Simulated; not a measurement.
**A convergence test on GeS (Pnma): k mesh of the hybrid**

Aim: see how gap, energy and time of GeS (Pnma) follow the k mesh of the hybrid.

Main program and level: unnamed code; DFT, HSE06, plane waves, PAW.

## (1) The starting structure

Symmetry: Pnma, No. 62, orthorhombic system. The conventional cell has a = 10.481 Å, b = 3.646 Å, c = 4.299 Å, α = 90.00°, β = 90.00°, γ = 90.00°. Nearest to Ge lie 3 S at 2.44 to 2.45 Å. Nearest to S lie 3 Ge at 2.44 to 2.45 Å. Farther neighbours and most contacts between anions are not listed.

The cell and positions come from the Crystallography Open Database and are kept as given unless a step says otherwise. The default PAW set here is soft_2. Its files were made with PBE.

## (2) k mesh of the hybrid: 1×2×2

input.yaml reads:

```yaml
crystal:
  lattice:
    - [10.481, 0.0, 0.0]
    - [0.0, 3.646, 0.0]
    - [0.0, 0.0, 4.299]
  atoms:
    - { symbol: Ge, position: [0.1221, 0.25, 0.1277] }
    - { symbol: Ge, position: [0.3779, 0.75, 0.6277] }
    - { symbol: Ge, position: [0.6221, 0.25, 0.3723] }
    - { symbol: Ge, position: [0.8779, 0.75, 0.8723] }
    - { symbol: S, position: [0.8495, 0.25, 0.5023] }
    - { symbol: S, position: [0.6505, 0.75, 0.0023] }
    - { symbol: S, position: [0.3495, 0.25, 0.9977] }
    - { symbol: S, position: [0.1505, 0.75, 0.4977] }
kpoints:
  mp_grid: { grid: [1, 2, 2] }
  band_path:
    path:
      - [0.0, 0.0, 0.0]
      - [0.5, 0.0, 0.0]
      - [0.5, 0.5, 0.0]
      - [0.0, 0.5, 0.0]
      - [0.0, 0.0, 0.5]
      - [0.5, 0.0, 0.5]
      - [0.5, 0.5, 0.5]
      - [0.0, 0.5, 0.5]
      - [0.0, 0.0, 0.3]
    npoints: 1
hamiltonian:
  xc: hse06
scf:
  occupations: { method: fixed }
  n_extra_bands: 6
output:
  eigenvalues: true
```

The run is started by

```sh
> dft run input.yaml --threads 3 --pin off --max-ram 92160MiB --backend cuda --events-out ev --progress --plain --runs-dir out --devices 1 --max-vram 13GiB
```

Numbers of over 12 decimals in the logs are rounded to 6 here.

The log of the run:

```text
scf.n_extra_bands = 6 over 40 filled bands (N_el = 80.0): the run solves 46 bands
exact exchange: scf.exx.singularity resolves to wigner_seitz, which cuts the screened interaction at the faces of the exchange supercell's Wigner-Seitz cell, so that each pair interacts once, at the shortest of its separations (the periodic images that this leaves out come, for a point-like exchange hole, to about 0.044 eV on a filled level). The cut falls within the interaction's reach, and what an exchange supercel [...]
GPUs: using 1 of 1 available (devices: 1).
Engine: dft, x86_64-unknown-linux-gnu
Pseudopotentials: kind: paw
Pseudopotential: Ge, paw, valence charge 14, recommended cutoff 420 eV (normal), Ge.paw
Pseudopotential: S, paw, valence charge 6, recommended cutoff 420 eV (normal), S.paw
Functional definition: HSE06
  parameter a = 0.25
  parameter omega = 0.11/bohr
  exchange = pbe_x - a*pbe_x_sr(omega) + a*exact_x_sr(omega)
  correlation = pbe_c
davidson cushion auto → on  (no smearing: the cushion is to keep the highest requested band from converging to the state above it; pin scf.eigensolver.cushion to override)
concurrent solve slots: 2 of 3 are kept, ahead of what memory takes: no pass of the eigensolver takes more rounds on 2
device memory: the entry about to start is reckoned to put 1.6 GiB on a device that reports 43.7 GiB free (of which the cap on the GPU budget leaves the run 13.0 GiB)
GPU FFT provider: cuFFT
GPU libraries: cuBLAS 13.8.2, cuFFT 12.4.0, cuSOLVER 12.3.4
Crystal: 8 atoms, lattice volume = 164.281 Å³
Basis set: ecut = 420 eV, 3225 PW (Γ)
Bands: 46, of which v1, the nominal top of the filled ones, is band 40 counted from 1 (39 counted from 0)
Symmetry: 8 space group operations
Space group: Pnma (ITA 62), of the structure as read, at distance tolerance 5.5e-5 Å
k-points: 4
Non-local potential: Ge, projectors of the file, l = 0: 2, l = 1: 2, l = 2: 3, l = 3: 1
Non-local potential: S, projectors of the file, l = 0: 2, l = 1: 2, l = 2: 2
PAW form: soft (Blöchl's): semilocal exchange-correlation on the pseudo side does not see the compensation charge
PAW frozen core: Ge, regenerated for the run's functional, and the local potential with it (the file was generated under x = pbe(κ = 0.804, μ = 0.219515), c = pbe(β = 0.066725))
PAW frozen core: S, regenerated for the run's functional, and the local potential with it (the file was generated under x = pbe(κ = 0.804, μ = 0.219515), c = pbe(β = 0.066725))
PAW one-centre angular grid: Ge, 590 points (default); XC on 64 Gauss nodes
PAW one-centre angular grid: S, 110 points (default); XC on 64 Gauss nodes
Initial density: superposition of atomic densities (neutral atoms: chi_scale 0, normalization atom), corrected by the library's trained network
Initial wavefunctions: pseudopotential atomic-orbital guess
GPU buffer pool allocated for 54000 grid points (all kernels)
GPU transforms: local potential and band sums: pruned to the plane-wave sphere, on 72×25×30
Functional: x = pbe(κ = 0.804, μ = 0.219515), c = pbe(β = 0.066725), warm-up for x = pbe(κ = 0.804, μ = 0.219515) + 0.25 (exact − pbe) at short range (hse, ω = 0.207870 Å⁻¹), c = pbe(β = 0.066725); HSE06 as pw.x's `hse` composes it (authors' and Libxc's form: `xc: wpbeh`)
SCF iter   1: F=—  HF=-20789.048136 eV  |F-HF|=—  |Δ(HF+E_count)|=         —  Δρ=4.74e-3  dr2=5.43e-2  ethr=1.77e-3  ⟨swp⟩=7.2  Hψ=798  notcnv=0
preconditioner: auto → none  [insulator: Δε(μ)=1.097 eV  Ē_g=17.711 eV  n_scr=44 (ndim 8)  ℏωp=25.9 eV  f_vac=0.000]
SCF iter   2: F=—  HF=-20789.036379 eV  |F-HF|=—  |Δ(HF+E_count)|=   1.18e-2  Δρ=2.06e-3  dr2=1.07e-2  ethr=6.79e-5  ⟨swp⟩=4.0  Hψ=500  notcnv=0
SCF iter   3: F=—  HF=-20789.034597 eV  |F-HF|=—  |Δ(HF+E_count)|=   1.78e-3  Δρ=9.35e-4  dr2=1.48e-3  ethr=1.33e-5  ⟨swp⟩=3.2  Hψ=476  notcnv=0
SCF iter   4: F=—  HF=-20789.034658 eV  |F-HF|=—  |Δ(HF+E_count)|=   6.05e-5  Δρ=3.88e-4  dr2=2.12e-4  ethr=1.85e-6  ⟨swp⟩=3.0  Hψ=437  notcnv=0
[...]
SCF iter   4: F=—  HF=-20794.159948 eV  |F-HF|=—  |Δ(HF+E_count)|=   1.22e-3  Δρ=5.60e-4  dr2=3.16e-4  ethr=1.63e-7  ⟨swp⟩=4.0  Hψ=712  notcnv=0
SCF iter   5: F=—  HF=-20794.160583 eV  |F-HF|=—  |Δ(HF+E_count)|=   6.34e-4  Δρ=2.66e-4  dr2=1.22e-4  ethr=1.63e-7  ⟨swp⟩=3.8  Hψ=505  notcnv=0
SCF iter   6: F=-20794.160548 eV  HF=-20794.160551 eV  |F-HF|=2.72e-6  |Δ(HF+E_count)|=   3.18e-5  Δρ=4.02e-5  dr2=1.68e-5  ethr=1.37e-7  ⟨swp⟩=3.0  Hψ=481  notcnv=0
SCF 2 stopped early in 6 iterations: F = -20794.160548 eV  dr2 = 1.68e-5
  greatest PAW one-centre occupation: 0.998 electrons in one spin orbital (limit 2), on the Ge atom at site 0 (counted from 0), in its partial waves of l = 2
hybrid outer 1: dexx = +3.477e-2 eV, tail = 1.43e-4 eV
GPU FFT provider: cuFFT
GPU libraries: cuBLAS 13.8.2, cuFFT 12.4.0, cuSOLVER 12.3.4
GPU buffer pool allocated for 54000 grid points (all kernels)
GPU transforms: local potential and band sums: pruned to the plane-wave sphere, on 72×25×30
Exchange kernel: α = 0.2500, screened, ω = 0.2079 Å⁻¹, Wigner–Seitz truncation, v(0) = 815.6634 eV·Å³, q-mesh 1×2×2, nearest image of the exchange supercell L = 7.29 Å, pair-density grid 48×18×24, without the augmentation charges, whose exchange is taken in its separable form by FFT convolution over the k-point mesh (sized by the pseudopotential files, 72×25×30 at the most), smooth part of the exact exchange by density-matrix convolution in up to 805.5 MiB of GPU memory as planned if the GPU has room (build and FFT work areas not counted)
Frozen-core exchange: fock
SCF iter   1: F=—  HF=-20794.160192 eV  |F-HF|=—  |Δ(HF+E_count)|=         —  Δρ=6.57e-5  dr2=1.17e-5  ethr=8.93e-7  ⟨swp⟩=3.0  Hψ=423  notcnv=0
preconditioner: auto → none  [insulator: Δε(μ)=1.733 eV  Ē_g=9.736 eV  n_scr=44 (ndim 8)  ℏωp=18.3 eV  f_vac=0.000]
iter 2 solved again at ethr=1.23e-9 eV; its pass at ethr=1.25e-8 eV (dr2=9.84e-7 eV) is discarded
SCF iter   2: F=—  HF=-20794.160193 eV  |F-HF|=—  |Δ(HF+E_count)|=   8.37e-7  Δρ=2.40e-5  dr2=1.65e-6  ethr=1.23e-9  ⟨swp⟩=2.0  Hψ=1041  notcnv=0
SCF iter   3: F=—  HF=-20794.160196 eV  |F-HF|=—  |Δ(HF+E_count)|=   3.81e-6  Δρ=1.87e-5  dr2=6.85e-7  ethr=1.23e-9  ⟨swp⟩=4.2  Hψ=589  notcnv=0
SCF iter   4: F=—  HF=-20794.160196 eV  |F-HF|=—  |Δ(HF+E_count)|=   2.06e-7  Δρ=7.43e-6  dr2=1.31e-7  ethr=7.23e-10  ⟨swp⟩=3.0  Hψ=522  notcnv=0
SCF iter   5: F=—  HF=-20794.160197 eV  |F-HF|=—  |Δ(HF+E_count)|=   5.48e-7  Δρ=5.65e-6  dr2=1.03e-7  ethr=5.96e-11  ⟨swp⟩=4.2  Hψ=518  notcnv=0
SCF iter   6: F=-20794.160197 eV  HF=-20794.160197 eV  |F-HF|=3.89e-9  |Δ(HF+E_count)|=   3.00e-8  Δρ=9.93e-7  dr2=5.66e-9  ethr=5.96e-11  ⟨swp⟩=3.0  Hψ=478  notcnv=0
SCF 3 converged in 6 iterations: F = -20794.160197 eV  dr2 = 5.66e-9
hybrid outer 2: dexx = +5.956e-6 eV, tail = 1.08e-7 eV, Δε = 2.48e-3 eV (about 8.02e-5 eV left of the loop's levels)
device memory: the entry about to start is reckoned to put 0.9 GiB on a device that reports 47.1 GiB free (of which the cap on the GPU budget leaves the run 13.0 GiB)
NSCF: frozen V_eff on 9 k-points
hybrid SCF converged: 2 outer / 12 inner (+5 warm-up), last move |dexx| = 5.96e-6 eV, tail = 1.08e-7 eV
Stability not checked: this state was not tested for a lower state beside it, because the functional holds exact exchange (a hybrid, or Hartree-Fock), whose exchange loop this test does not read (fock_operator; see scf.lower_state_search)
Free energy (F): -20794.160196 eV
Frozen-core exchange: fock
Harris-Foulkes:  -20794.160196 eV  (|F-HF|=3.89e-9)
Internal energy: -20794.160196 eV  (E = F + TS)
E sigma→0 (E₀):  -20794.160196 eV
Fermi energy:    7.237968 eV
--- Per-component energies (eV) ---
  E_band       = -780.212509
  E_kinetic    = 862.515606
  E_local      = -10261.128361  (includes V_loc(G=0)·N_el)
  E_nonlocal   = 1774.280245
  E_hartree    = 4438.346512
  E_xc         = -555.082653
  E_vxc        = -487.867070  (∫ρ·V_xc dr)
  E_exx        = -261.978895  (= α·E_x^exact, valence–valence)
  E_paw        = -10339.202567  (= ΣΔE_a)
  E_vpaw       = -1020.746902  (= ΣTr[D̂ρ^β])
  E_aug_tail   = 0.001342  (compensation charges beyond the density's cutoff)
  E_ewald      = -6450.076537
  E_core_change = -1.834888  (= ΣΔE_core)
  E_smearing   = -0.000000  (= −TS)
  E_closure    = -0.000000  (closes the sum)
  Σ components = -20794.160196   (vs F -20794.160196, Δ=-3.64e-12)
--- Band table (eV) ---
  k-point 0: bands = [... 36 lower, 5.3054, 6.2519, 6.2793, 7.2380, 8.9711, 10.5060, 10.7823, 11.1118, ... 2 higher]
  k-point 1: bands = [... 36 lower, 6.2242, 6.2242, 7.1242, 7.1242, 9.6468, 9.6468, 10.5358, 10.5358, ... 2 higher]
  k-point 2: bands = [... 36 lower, 5.6271, 5.6271, 6.0059, 6.0059, 9.3579, 9.3579, 9.5032, 9.5032, ... 2 higher]
  k-point 3: bands = [... 36 lower, 4.8042, 4.8042, 5.6758, 5.6758, 11.1404, 11.1404, 11.3176, 11.3176, ... 2 higher]
```

The job ended after 15 s (1 × NVIDIA H100 80GB HBM3 (shared by 6 runs) with 3 threads of AMD EPYC 7R13 (Zen 3), shared host; peak memory 1.1 GiB).

Numbers from this step:

| Item | Value |
| --- | --- |
| gap | 1.669 eV |
| valence top at | k = (0.000, 0.000, 0.300) |
| conduction bottom at | Γ |
| least direct gap | 1.733 eV |
| exact-exchange fraction | 0.25 |

The gap is indirect, with the least direct gap 0.06 eV higher.

## (3) k mesh of the hybrid: 2×4×2

input.yaml: that of step 2 with these lines changed.

```diff
@@ -15,3 +15,3 @@
 kpoints:
-  mp_grid: { grid: [1, 2, 2] }
+  mp_grid: { grid: [2, 4, 2] }
   band_path:
```

The log of the run:

```text
[...]
GPUs: using 1 of 1 available (devices: 1).
[...]
GPU FFT provider: cuFFT
GPU libraries: cuBLAS 13.8.2, cuFFT 12.4.0, cuSOLVER 12.3.4
Crystal: 8 atoms, lattice volume = 164.281 Å³
Basis set: ecut = 420 eV, 3225 PW (Γ)
Bands: 46, of which v1, the nominal top of the filled ones, is band 40 counted from 1 (39 counted from 0)
[... 1 set-up line as in the run before ...]
[...]
k-points: 12 of 16
[...]
Fermi energy:    7.204913 eV
[...]
--- Band table (eV; the first three rows and the last of 12) ---
  k-point 0: bands = [... 36 lower, 5.2768, 6.1969, 6.2615, 7.2049, 8.9229, 10.4336, 10.6917, 11.0435, ... 2 higher]
  k-point 1: bands = [... 36 lower, 6.2072, 6.2072, 7.1251, 7.1251, 9.5816, 9.5816, 10.4858, 10.4858, ... 2 higher]
  k-point 2: bands = [... 36 lower, 5.0867, 6.2441, 6.5599, 6.8637, 9.3619, 9.4391, 10.2841, 10.8852, ... 2 higher]
  k-point 11: bands = [... 36 lower, 5.5659, 5.5659, 5.5659, 5.5659, 10.7458, 10.7458, 10.7458, 10.7458, ... 2 higher]
[key lines of the parts left out:]
Free energy (F): -20795.370467 eV
```

It took 24 s on 1 × NVIDIA H100 80GB HBM3 (shared by 6 runs) with 3 threads; peak memory 1.3 GiB.

Numbers from this step:

```
gap                  : 1.662 eV
valence top at       : k = (0.000, 0.000, 0.300)
conduction bottom at : Γ
least direct gap     : 1.718 eV
```

The gap is 1.662 eV, −0.007 eV from the run before at this level.

## (4) k mesh of the hybrid: 2×4×4

input.yaml: that of step 3 with these lines changed.

```diff
@@ -15,3 +15,3 @@
 kpoints:
-  mp_grid: { grid: [2, 4, 2] }
+  mp_grid: { grid: [2, 4, 4] }
   band_path:
```

The log of the run:

```text
[...]
GPUs: using 1 of 1 available (devices: 1).
[...]
GPU FFT provider: cuFFT
GPU libraries: cuBLAS 13.8.2, cuFFT 12.4.0, cuSOLVER 12.3.4
Crystal: 8 atoms, lattice volume = 164.281 Å³
Basis set: ecut = 420 eV, 3225 PW (Γ)
Bands: 46, of which v1, the nominal top of the filled ones, is band 40 counted from 1 (39 counted from 0)
[... 1 set-up line as in the run before ...]
[...]
k-points: 18 of 32
[...]
Fermi energy:    7.214272 eV
[...]
--- Band table (eV; the first three rows and the last of 18) ---
  k-point 0: bands = [... 36 lower, 5.2859, 6.2137, 6.2632, 7.2143, 8.9238, 10.4417, 10.6979, 11.0562, ... 2 higher]
  k-point 1: bands = [... 36 lower, 5.3817, 6.0454, 6.9600, 7.1456, 9.3681, 9.7850, 10.3431, 10.7250, ... 2 higher]
  k-point 2: bands = [... 36 lower, 6.2061, 6.2061, 7.1283, 7.1283, 9.5731, 9.5731, 10.4801, 10.4801, ... 2 higher]
  k-point 17: bands = [... 36 lower, 5.5624, 5.5624, 5.5624, 5.5624, 10.7478, 10.7478, 10.7478, 10.7478, ... 2 higher]
[key lines of the parts left out:]
Free energy (F): -20795.362250 eV
```

It took 43 s on 1 × NVIDIA H100 80GB HBM3 (shared by 6 runs) with 3 threads; peak memory 1.4 GiB; 62 s of CPU time.

Numbers from this step:

```yaml
gap: 1.669 eV
valence_top_at: k = (0.000, 0.000, 0.300)
conduction_bottom_at: Γ
least_direct_gap: 1.709 eV
```

The gap is 1.669 eV, +0.007 eV from the run before at this level.

## (5) k mesh of the hybrid: 2×6×4

input.yaml: that of step 4 with these lines changed.

```diff
@@ -15,3 +15,3 @@
 kpoints:
-  mp_grid: { grid: [2, 4, 4] }
+  mp_grid: { grid: [2, 6, 4] }
   band_path:
```

The log of the run:

```text
[...]
GPUs: using 1 of 1 available (devices: 1).
[...]
GPU FFT provider: cuFFT
GPU libraries: cuBLAS 13.8.2, cuFFT 12.4.0, cuSOLVER 12.3.4
Crystal: 8 atoms, lattice volume = 164.281 Å³
Basis set: ecut = 420 eV, 3225 PW (Γ)
Bands: 46, of which v1, the nominal top of the filled ones, is band 40 counted from 1 (39 counted from 0)
[... 1 set-up line as in the run before ...]
[...]
k-points: 24 of 48
[...]
Fermi energy:    7.213555 eV
[...]
--- Band table (eV; the first three rows and the last of 24) ---
  k-point 0: bands = [... 36 lower, 5.2898, 6.2131, 6.2656, 7.2136, 8.9243, 10.4388, 10.6939, 11.0524, ... 2 higher]
  k-point 1: bands = [... 36 lower, 5.3811, 6.0437, 6.9595, 7.1451, 9.3681, 9.7847, 10.3423, 10.7208, ... 2 higher]
  k-point 2: bands = [... 36 lower, 6.2045, 6.2045, 7.1286, 7.1286, 9.5718, 9.5718, 10.4794, 10.4794, ... 2 higher]
  k-point 23: bands = [... 36 lower, 5.5632, 5.5632, 5.5632, 5.5632, 10.7480, 10.7480, 10.7480, 10.7480, ... 2 higher]
[key lines of the parts left out:]
Free energy (F): -20795.353770 eV
```

The job ended after 36 s (1 × NVIDIA H100 80GB HBM3 (shared by 6 runs) with 3 threads; peak memory 1.5 GiB; 58 s of CPU time).

Numbers from this step:

```
gap                  : 1.671 eV
valence top at       : k = (0.000, 0.000, 0.300)
conduction bottom at : Γ
least direct gap     : 1.711 eV
```

The gap is 1.671 eV, +0.002 eV from the run before at this level.

## (6) The series

Differences are against the last row; a negative gap means that bands overlap, and a run with a band path holds that path's time. Times are wall times on 1 × NVIDIA H100 80GB HBM3 (shared by 6 runs) with 3 threads of AMD EPYC 7R13 (Zen 3), shared host, good to a factor of about two.

```
k mesh of the hybrid  gap (eV)  direct gap (eV)  gap error (eV)  energy error (meV/atom)  irreducible k  time
               1×2×2     1.669            1.733          −0.002                   +149.2              4  15 s
               2×4×2     1.662            1.718          −0.009                     −2.1             12  24 s
               2×4×4     1.669            1.709          −0.002                     −1.1             18  43 s
               2×6×4     1.671            1.711          +0.000                     +0.0             24  36 s
```

## (7) Results

```yaml
1x2x2: 1.669 eV
2x4x2: 1.662 eV
2x4x4: 1.669 eV
2x6x4: 1.671 eV
```

In words: The gap holds to 0.02 eV from 1×2×2 on, the cheapest setting tried. At 1×2×2 the gap is off by −0.002 eV and the energy by +149 meV/atom. The gap is read over the mesh and added points near the edges, so meshes differ mainly through the density and, for a hybrid, the exchange operator.

[Paths, hosts, dates, memory and timing lines, banners, echoed tables and standing remarks are left out of the program output.]

[Logs are printed without paths, hosts, clocks, repeated set-up lines and the standing remarks that a program may print on its own settings, such as how far it seeks lower states.]

[Runs of the session that timed out or met a known fault of the program may be left out.]

[Cells called generated may have been cut or substituted from an entry of the Crystallography Open Database or the Materials Project.]

[Hosts, paths, dates, database ids (printed as entryN), source tags and the programs' standing remarks are cut or masked in the printed files.]
